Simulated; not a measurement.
# MgH2 (P4_2/mnm):Mg_i (4-fold void), thermodynamic levels from a 72-atom cell, part 2 of 2

Charge states of Mg_i (4-fold void) in MgH2 (P4_2/mnm), set against the band edges. Model: a cell of 72 host atoms with 1 Mg put in.

Place-levels on PBEsol runs: charge-transition levels and formation energies with image-charge correction and potential alignment at the atomic sites.

So far. Step 3 (Levels against the band edges, PBEsol): Under PBEsol the gap is 3.47 eV, (+2/+1) 3.04, (+1/0) 3.38, (0/−1) 3.63 (outside the gap) (with band filling) eV.

## Step 5: place-levels, r2SCAN

Level of this step: place-levels on r2SCAN runs: charge-transition levels and formation energies with image-charge correction and potential alignment at the atomic sites.

r2SCAN on the same structure is run to see how far the result rests on the functional, though not on the errors that semilocal functionals share; the sampling changes too, to one point at (¼, ¼, ¼), so differences hold both changes.

qm1_M1.r2scan/input.yaml

```yaml
crystal:
  checkpoint: "../qm1_M1.relax.run"
  host: checkpoint
total_charge: -1
basis:
  ecutwfc: 500
  xc_grid: 2
hamiltonian:
  xc: r2scan
kpoints:
  mp_grid: { grid: [1, 1, 1], shift: [0.25, 0.25, 0.25] }
magnetization:
  spin_polarized: true
  initial_magnetization: 1
  spin_locking: { lock_magnetization: hard }
scf:
  occupations: { method: fermi_dirac, width: 0.01 }
  max_iter: 60
output:
  forces: true
  eigenvalues: true
  charged_corrections:
    epsilon: [4.16, 4.16, 4.21]
    static_epsilon: [11.89, 11.89, 8.5]
    defect_position: [0.25, 0.0, 0.75]
checkpoint:
  write: "../qm1_M1.r2scan.run"
  compress: false
  write_wavefunctions: false
  write_every: 100000
```

It took 23 s on 4 threads of Intel Xeon 6975P-C (Granite Rapids), shared host; peak memory 2.6 GiB; 87 s of CPU time.

levels.r2scan.yaml

```yaml
host:
  run: host.r2scan.run
states: [qm1_M1.r2scan.run, q0.r2scan.run, qp1_M1.r2scan.run, qp2.r2scan.run, q0_M2.r2scan.run]
geometry_from:
  qm1_M1.r2scan.run: qm1_M1.relax.run
  q0.r2scan.run: q0.relax.run
  qp1_M1.r2scan.run: qp1_M1.relax.run
  qp2.r2scan.run: qp2.relax.run
  q0_M2.r2scan.run: q0_M2.relax.run
  host.r2scan.run: host.relax.run
chemical_potentials:
  Mg:
    energy: -1926.408907
    dataset: "<sha256 of the dataset>"
```

Run with:

```
$ dft place-levels levels.r2scan.yaml -- --threads 4 --pin off --max-ram 7536MiB
```

Numbers of over 12 decimals in the logs are rounded to 6 here.

Output:

```text
(+2/+1) 3.828 eV above the valence edge, 0.513 eV under the conduction edge
(+1/0) 4.169 eV above the valence edge, 0.172 eV under the conduction edge
[...]
formation energy of charge +2: -3.738 eV with the Fermi level at the valence edge
formation energy of charge +1: +0.089 eV with the Fermi level at the valence edge
formation energy of charge 0: +4.258 eV with the Fermi level at the valence edge
formation energy of charge -1: +8.822 eV with the Fermi level at the valence edge
  edges by r2scan, gap 4.341 eV; the host is sampled to repeats of 12.66 Å
[... the lines on each state left out ...]
```

Run time: 0.22 s. Hardware: 4 threads.

Under r2SCAN the gap is 4.34 eV, (+2/+1) 3.83, (+1/0) 4.17, (0/−1) 4.56 (outside the gap) (with band filling) eV.

## Step 6: Another choice

A choice is tested by changing it alone.

levels.try0.yaml is levels.point.yaml with these lines changed:

```diff
-epsilon: [4.16, 4.16, 4.21]
-static_epsilon: [11.89, 11.89, 8.5]
+epsilon: 5.55
+static_epsilon: 14.14
```

Run with:

```
$ dft place-levels levels.try0.yaml -- --threads 4 --pin off --max-ram 7536MiB
```

Output:

```text
(+2/+1) 3.071 eV above the valence edge, 0.402 eV under the conduction edge
(+1/0) 3.467 eV above the valence edge, 0.006 eV under the conduction edge
[...]
formation energy of charge +2: -3.215 eV with the Fermi level at the valence edge
formation energy of charge +1: -0.144 eV with the Fermi level at the valence edge
formation energy of charge 0: +3.323 eV with the Fermi level at the valence edge
formation energy of charge -1: +6.958 eV with the Fermi level at the valence edge
vertical -1 to 0: no energy, since no alignment is typed
vertical +1 to 0: no energy, since no alignment is typed
vertical +2 to 0: no energy, since no alignment is typed
[...]
[... the lines on each state left out ...]
```

Run time: 0.38 s. Hardware: 4 threads of Intel Xeon 6975P-C (Granite Rapids), shared host.

The change: single dielectric constants in place of the tensors, a third over their means.

Levels in eV above the valence top; the changed ones are not the defect's:

```
           gap (eV)  (+2/+1)  (+1/0)  (0/−1)
  changed      3.47     3.07    3.47    3.63
as set up      3.47     3.04    3.38    3.63
```

The largest shift is 0.09 eV, band-filling terms included.

## Step 7: Cost and result

Levels between neighbouring charges, in eV above each run's own valence top:

```
                                        gap (eV)  (+2/+1)  (+1/0)  (0/−1)  CPU time a state at this stage (restarts are quicker than cold starts)
            PBEsol, 2×2×2 shifted mesh      3.47     3.04    3.38    3.63                                                                   2 min
r2SCAN on PBEsol structures, (¼, ¼, ¼)      4.34     3.83    4.17    4.56                                                                    59 s
```

## Step 8: Summary of results

```json
{
 "gap of the host": "3.47 eV (PBEsol)",
 "level (plus 2/plus 1)": "3.04 eV above the valence top",
 "level (plus 1/0)": "3.38 eV above the valence top",
 "level (0/minus 1)": "3.63 eV above the valence top, past the conduction bottom (4.17 eV above the valence top without the band-filling term)",
 "lowest of the charges placed, just above the valence top (0.02 eV)": "+2",
 "lowest of the charges placed, just below the conduction bottom (0.02 eV)": "0",
 "lowest formation energy at mid-gap of the charges run, elemental references": "0.31 eV",
 "standing of these levels": "doubtful, see below"
}
```

**Reading.** Of the charges placed (−1, 0, +1 and +2), the lowest changes at 3.04 eV (+2/+1) and 3.38 eV (+1/0) above the valence top, in a gap of 3.47 eV. A neutral run at a charged structure lies 0.03 eV below the neutral state placed. Unless it holds a band carrier, charge 0 isn't at its lowest here, and with that energy the steps would read (+1/0) 3.35 eV and (0/−1) 3.67 eV, which can change which charges are lowest. (+2/+1) and (+1/0) lie nearer to a band edge than the share of the finite-size correction in them (0.80 and 0.48 eV), and that correction holds for a localised charge alone. (+1/0) lies 0.09 eV from a band edge, less than the doubt on such levels. Charges above +2 were not placed, so these runs say nothing of levels that involve them. States placed: +2 at 0 μB; +1 at 1 μB; 0 at 0 μB and 2 μB; −1 at 1 μB. Other spin states or structures, where not listed, weren't placed. The program finds carriers beyond a band edge of the host and adds a band-filling term at charge −1 (-0.53 eV); steps to such a charge show no bound level, and a defect level inside a band would be read the same way. Going from one point at (¼, ¼, ¼) to a 2×2×2 shifted mesh moves the levels that carry no band-filling term by up to 0.05 eV and formation energies against the elements by up to 0.11 eV; band-filling terms, which differ between samplings, are in these energies. The program doubts the alignment of potentials for at least one state, a sign that the cell is small. Limits: the images are only 9.0 Å apart; PBEsol makes the gap too small and tends to spread out bound carriers; force components of up to 0.11 eV/Å remain in a run at the final settings.

[Logs are printed without paths, hosts, clocks, repeated set-up lines and the standing remarks that a program may print on its own settings, such as how far it seeks lower states.]

[Hosts, paths, dates, database ids (printed as entryN), source tags and the programs' standing remarks are cut or masked in the printed files.]

[Where a table of states has a column of steps, it counts the stored structures, which are thinned; the runs took as many ionic steps or more.]

[A defect's name tells the site on which it was built; relaxed atoms can leave that site.]

[For some hosts the program warned that the k-mesh of the response run may be too coarse for force constants and the static dielectric constant; such warnings are not shown here.]
